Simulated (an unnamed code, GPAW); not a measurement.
## Optical response of a layer of Sn2SO (model structure)

Aim: how much light one layer of Sn2SO (model structure) absorbs, and at which energies. The structure is a model built here, which may or may not match a known phase. The cell is first relaxed with the unnamed code.

Program: GPAW 26.7.0. Level of theory: DFT, PBE, plane-wave PAW (GPAW data sets), scalar-relativistic, RPA, optical limit. Results are calculated unless marked as measured.

This is a report of a sequence of runs, with most program output left out.

**1. The starting structure**

The cell holds 4 atoms: 2 Sn, 1 S and 1 O. Its edges and angles: a = 4.022 Å, b = 3.700 Å, c = 29.230 Å, α = 90.0°, β = 90.0°, γ = 90.0°. The S of the upper face replaced by O in a single layer of SnS. Vacuum lies along c. The height across the vacuum is the one that the program set for its solve, not the one typed.

**2. Relaxation**

The structure was built or cut out here, so it is relaxed before any spectrum is computed.

This step: DFT, PBE, plane-wave PAW, default files, scalar-relativistic, relaxation (unnamed code).

input.yaml reads:

```yaml
crystal:
  lattice:
    - [4.02227172, 0.0, 0.0]
    - [0.0, 3.70023012, 0.0]
    - [0.0, 0.0, 18.92544]
  atoms:
    - { symbol: Sn, position: [0.0, 0.0, 0.57172949] }
    - { symbol: Sn, position: [0.5, 0.5, 0.42827051] }
    - { symbol: S, position: [0.0991, 0.0, 0.44463758] }
    - { symbol: O, position: [0.5991, 0.5, 0.55536242] }
  periodic: [true, true, false]
kpoints:
  mp_grid: { grid: [6, 6, 1] }
scf:
  occupations: { method: fermi_dirac, width: 0.05 }
hamiltonian:
  xc: pbe
output:
  forces: true
  stress: true
relax:
  f_tol: 0.02
  max_steps: 50
  cell: {}
```

On the command line:

```sh
dft run input.yaml --threads 1 --pin off --max-ram 4096MiB --backend cpu --events-out ev --progress --plain --runs-dir out
```

Wall time 5.2 min (1 thread of Arm Neoverse V1, shared host); peak memory 0.58 GiB.

With the open boundary the program solves in a cell lengthened to 29.2 Å along the normal; volumes below are of that cell.

The steps of the relaxation:

| step | energy less that of the first step (eV) | largest force component (eV/Å) | volume (Å³) |
| --- | --- | --- | --- |
| 1 | 0.0000 | 1.7051 | 435.04 |
| 2 | -0.6028 | 1.0240 | 437.77 |
| 3 | -0.8311 | 0.3417 | 442.15 |
| 4 | -0.9240 | 0.2816 | 458.89 |
| 5 | -0.9332 | 0.2015 | 464.25 |
| 6 | -0.9453 | 0.0751 | 470.78 |
| 7 | -0.9488 | 0.0792 | 475.28 |
| 8 | -0.9540 | 0.0363 | 481.86 |
| 9 | -0.9558 | 0.0301 | 482.67 |
| 10 | -0.9564 | 0.0152 | 481.42 |
| 11 | -0.9567 | 0.0097 | 480.45 |
| 12* | -0.9838 | 0.0081 | 480.45 |
| 13 | -0.9885 | 0.0196 | 487.88 |
| 14 | -0.9897 | 0.0587 | 498.93 |
| 15 | -0.9807 | 0.2006 | 503.85 |
| 16 | -0.9898 | 0.0147 | 500.08 |
| 17* | -0.9971 | 0.0149 | 500.08 |
| 18 | -0.9971 | 0.0080 | 502.61 |
| 19 | -0.9967 | 0.0082 | 506.39 |
| 20* | -0.9983 | 0.0082 | 506.39 |

Relaxation steps marked * repeat the geometry before them on a plane-wave basis chosen anew for their cell, so energy and pressure can jump there. Relaxation step 15 was tried and not accepted.

The run keeps the 2 symmetry operations that it works with, so distortions that break them were not tested.

| cell as run | before | after | change |
| --- | --- | --- | --- |
| a (Å) | 4.022 | 4.759 | +18.3 % |
| b (Å) | 3.700 | 3.640 | -1.6 % |

The atoms that moved most (Å, along periodic axes as changes of fractional coordinates times the final cell, across vacuum about the mean position):

| atom | dx | dy | dz | length |
| --- | --- | --- | --- | --- |
| Sn1 | -0.565 | 0.000 | 0.077 | 0.570 |
| O4 | 0.311 | 0.000 | -0.311 | 0.440 |
| S3 | 0.175 | 0.000 | 0.180 | 0.251 |
| Sn2 | 0.079 | 0.000 | 0.054 | 0.095 |

The relaxed structure:

```cif
data_structure
_symmetry_space_group_name_H-M 'P 1'
_symmetry_Int_Tables_number 1
_cell_length_a 4.7588
_cell_length_b 3.6404
_cell_length_c 29.2300
_cell_angle_alpha 90.000
_cell_angle_beta 90.000
_cell_angle_gamma 90.000
_cell_volume 506.39
loop_
_atom_site_label
_atom_site_type_symbol
_atom_site_fract_x
_atom_site_fract_y
_atom_site_fract_z
_atom_site_occupancy
Sn1 Sn 0.88132 0.00000 0.37282 1
Sn2 Sn 0.51650 0.50000 0.27913 1
S3 S 0.13597 0.00000 0.29404 1
O4 O 0.66441 0.50000 0.34894 1
```

The relaxation ends with a largest force component of 0.0082 eV/Å.

**3. Ground state**

The self-consistent density comes first; it also tells whether there is a gap, which decides the occupations and the need for a Drude term.

This step: DFT, PBE, plane-wave PAW (GPAW data sets), scalar-relativistic, ground state (GPAW 26.7.0).

The cell differs from the one that the last finished run ended in (c 29.230 → 18.925 Å).

gs.py reads:

```python
from ase import Atoms
from ase.dft.bandgap import bandgap
from gpaw import GPAW, PW, FermiDirac

atoms = Atoms(['Sn', 'Sn', 'S', 'O'],
              cell=[[4.75883142, 0.00000000, 0.00000000],
                    [0.00000000, 3.64044606, 0.00000000],
                    [0.00000000, 0.00000000, 18.92544000]],
              scaled_positions=[[0.88132196, 0.00000000, 0.57234998],
                                [0.51649877, 0.50000000, 0.42765002],
                                [0.13596949, 0.00000000, 0.45066931],
                                [0.66440977, 0.50000000, 0.53547356]],
              pbc=[True, True, False])
atoms.calc = GPAW(mode=PW(450), xc='PBE', kpts={'size': (5, 6, 1), 'gamma': True},
                  occupations=FermiDirac(0.05), maxiter=150, txt='gs.txt')
print('energy (eV)', atoms.get_potential_energy())
print('Fermi level (eV)', atoms.calc.get_fermi_level())
print('valence electrons', atoms.calc.get_number_of_electrons())
print('gap (eV)', bandgap(atoms.calc, output=None)[0])
print('direct gap (eV)', bandgap(atoms.calc, direct=True, output=None)[0])
atoms.calc.write('gs.gpw')
```

On the command line:

```sh
OMP_NUM_THREADS=1 python gs.py
```

Read-outs, printed or worked out from the files:

- energy: -19.37 eV
- Fermi energy: -1.575 eV
- gap on the k-mesh: 1.791 eV
- direct gap on the mesh: 1.915 eV
- electrons: 40

There is a gap, 1.79 eV on this mesh (points off the mesh can give less), so no carriers' term is needed.

**4. Bands for the response**

At the fixed density, many empty bands are solved on the mesh of the response, since the spectrum sums over them.

This step: DFT, PBE, plane-wave PAW (GPAW data sets), scalar-relativistic, bands at fixed density (GPAW 26.7.0).

nscf.py reads:

```python
from ase.dft.bandgap import bandgap
from gpaw import GPAW, FermiDirac

calc = GPAW('gs.gpw').fixed_density(kpts={'size': (12, 15, 1), 'gamma': True}, nbands=46, convergence={'bands': 40},
                                    occupations=FermiDirac(0.001), txt='nscf.txt')
print('gap (eV)', bandgap(calc, output=None)[0])
print('direct gap (eV)', bandgap(calc, direct=True, output=None)[0])
calc.write('full.gpw', mode='all')
```

On the command line:

```sh
OMP_NUM_THREADS=1 python nscf.py
```

Numbers from this step:

- gap on the k-mesh: 1.804 eV
- direct gap on the mesh: 1.932 eV

**5. Dielectric function, RPA**

Local fields let the induced charge screen the field inside the cell, which as a rule lowers ε, most along directions where the density is uneven.

This step: DFT, PBE, plane-wave PAW (GPAW data sets), scalar-relativistic, RPA, optical limit (GPAW 26.7.0).

df.py reads:

```python
from gpaw.response.df import DielectricFunction

df = DielectricFunction('full.gpw', frequencies={'type': 'nonlinear', 'domega0': 0.03, 'omega2': 8},
                        ecut=50,
                        eta=0.15,
                        nbands=40,
                        truncation='2D',
                        txt='df.txt')
for direction in ['x', 'y', 'z']:
    df.get_polarizability(xc='RPA', direction=direction, filename=f'df_{direction}.csv')
```

On the command line:

```sh
OMP_NUM_THREADS=1 python df.py
```

This step gave:

| Property | Result |
| --- | --- |
| static polarisability along x | 2.527 Å |
| strongest absorbance peak | 5.274 eV |
| peak absorbance | 10.10 % |

Some rows of df_x.csv (energy; Re and Im without local fields; Re and Im with them):

```text
0.000000, 3.219377, -0.000000, 2.526576, -0.000000
0.273828, 3.236864, 0.019505, 2.539335, 0.014232
0.555532, 3.293182, 0.041671, 2.580430, 0.030412
0.845458, 3.398382, 0.069826, 2.657222, 0.050996
1.143969, 3.572255, 0.110736, 2.784277, 0.081035
1.451455, 3.856980, 0.182644, 2.992949, 0.134396
1.768324, 4.360179, 0.363405, 3.364435, 0.271805
2.095014, 5.090296, 1.276434, 3.885951, 0.992008
2.431988, 4.837535, 2.231067, 3.609284, 1.600471
2.779740, 4.612424, 3.036707, 3.479174, 2.159127
3.138794, 4.400048, 3.578797, 3.091647, 2.484304
3.509712, 3.310464, 5.965302, 2.792177, 3.683471
3.893091, 1.114686, 4.985180, 1.151530, 3.677461
4.289570, 0.236312, 5.493989, 1.175341, 3.707275
4.699832, -0.610948, 3.850296, 0.295829, 3.100061
5.124608, -0.809550, 3.995148, 0.254948, 3.166786
5.564682, -1.504055, 2.690040, -0.916593, 2.554349
6.020896, -0.821022, 2.184799, -0.516161, 1.803391
6.494155, -1.242254, 1.948799, -0.578988, 1.699427
6.985432, -1.111157, 1.512477, -0.494507, 1.626114
```

Values under the direct gap are tails of Lorentzian lines. Absorbance of the free sheet against photon energy; read off at these points:

```
photon energy (eV)  E ∥ x (%)  E ∥ y (%)
             0.000          0          0
             0.250    0.00207    0.00240
             0.500    0.00861     0.0100
             0.750     0.0208     0.0245
             1.000     0.0414     0.0497
             1.250     0.0761     0.0951
             1.500      0.140      0.191
             1.750      0.288      0.493
             2.000      0.824       1.49
             2.250       1.97       2.00
             2.500       2.68       2.46
             2.750       3.54       3.30
             3.000       4.62       4.84
             3.250       5.21       6.43
             3.500       7.52       6.54
             3.750       8.66       7.75
             4.000       7.71       7.66
             4.250       8.79       9.36
             4.334       9.37       9.31
             4.500       8.83       8.69
             4.750       8.44       8.52
             5.000       8.56       10.7
             5.250       10.0       11.5
             5.500       8.72       14.0
             5.750       7.00       12.3
             6.000       6.43       10.9
             6.250       6.86       9.65
             6.500       6.55       8.62
             6.750       6.29       8.71
             7.000       6.74       7.39
```

The Im polarisability per area has structure finer than the step of the table below, so its rows give means over 0.25 eV, whole bins alone (the curve runs from 0 to 7.04 eV). Peaks (eV: height): E ∥ x 3.721: 4.00, 4.334: 3.76; E ∥ y 4.245: 3.83, 5.515: 4.70.

Values under the direct gap are tails of Lorentzian lines. Im polarisability per area against photon energy; means over each step:

```csv
photon energy (eV),E ∥ x (Å),E ∥ y (Å),E ∥ z (Å)
0.25,0.0130,0.0151,2.7e-4
0.50,0.0271,0.0316,5.4e-4
0.75,0.0438,0.0516,8.3e-4
1.00,0.0654,0.0787,0.00115
1.25,0.0965,0.121,0.00153
1.50,0.149,0.206,0.00201
1.75,0.268,0.474,0.00278
2.00,0.687,1.19,0.00475
2.25,1.37,1.44,0.00860
2.50,1.71,1.57,0.0113
2.75,2.11,1.95,0.0119
3.00,2.49,2.68,0.0138
3.25,2.74,3.29,0.0181
3.50,3.63,3.16,0.0274
3.75,3.93,3.44,0.0324
4.00,3.34,3.38,0.0299
4.25,3.52,3.77,0.0359
4.50,3.41,3.34,0.0515
4.75,3.06,3.14,0.0728
5.00,2.99,3.73,0.0800
5.25,3.28,3.98,0.0922
5.50,2.75,4.58,0.107
5.75,2.08,3.87,0.114
6.00,1.82,3.20,0.106
6.25,1.83,2.70,0.105
6.50,1.68,2.31,0.118
6.75,1.58,2.20,0.141
```

The Re polarisability per area by photon energy:

```csv
photon energy (eV),E ∥ x (Å),E ∥ y (Å),E ∥ z (Å)
0.00,2.53,2.84,0.381
0.25,2.54,2.86,0.381
0.50,2.57,2.89,0.382
0.75,2.63,2.96,0.383
1.00,2.72,3.06,0.385
1.25,2.85,3.22,0.387
1.50,3.04,3.47,0.390
1.75,3.34,3.86,0.394
2.00,3.80,4.04,0.399
2.25,3.67,3.50,0.402
2.50,3.57,3.75,0.405
2.75,3.50,3.85,0.409
3.00,3.11,3.94,0.415
3.25,3.24,2.99,0.424
3.50,2.83,2.59,0.429
3.75,1.76,2.52,0.429
4.00,1.08,2.16,0.436
4.25,1.33,1.63,0.451
4.50,0.432,1.08,0.466
4.75,0.281,1.43,0.462
5.00,0.314,1.41,0.462
5.25,-0.151,1.00,0.465
5.50,-0.878,0.168,0.463
5.75,-0.903,-1.11,0.446
6.00,-0.539,-1.06,0.447
6.25,-0.551,-1.37,0.461
6.50,-0.580,-1.10,0.476
6.75,-0.462,-1.22,0.477
7.00,-0.498,-1.27,0.469
```

**6. Summary of results**

```json
{
 "static polarisability along x": "2.53 Å",
 "strongest absorbance peak": "5.27 eV",
 "peak absorbance": "10.1 %"
}
```

In words: At this level (PBE, RPA) the Sn2SO sheet has a static in-plane polarisability of 2.53 Å and absorbs 2.0 % of green light at normal incidence (E ∥ x). In the base run the highest peak of the absorbance is 10.1 % of normally incident light, at 5.27 eV (E ∥ x, up to 7 eV). On the mesh the gap is 1.80 eV and the least direct gap 1.93 eV, so on this mesh the band edges lie at different points. Excitons and phonon-assisted transitions are missing; PBE gaps are as a rule too small, which pulls the onset down and the polarisability up. Spin-orbit coupling is left out although heavy atoms are present. The sum runs over mesh points, so small or evenly spaced maxima can still be ripples of the mesh. The curves end at 7 eV, about where the summed bands run out. GPAW gives the polarisability directly, with the Coulomb interaction cut off across the sheet. In this version of GPAW the matrix elements of the optical limit are incomplete, which can lower ε − 1 by up to a tenth where first-row anions or d states rule, and shift it by more in d metals. Besides steps told in other documents, this task had 2 steps that the program refused or didn't finish and 2 runs with a known fault of program or setting; those not told in a step above aren't shown.

[Machine, clock and banner lines and Python warnings are left out of the logs.]

[Logs are printed without paths, hosts, clocks, repeated set-up lines and the standing remarks that a program may print on its own settings, such as how far it seeks lower states.]

[Hosts, paths, dates, database ids (printed as entryN), source tags and the programs' standing remarks are cut or masked in the printed files.]
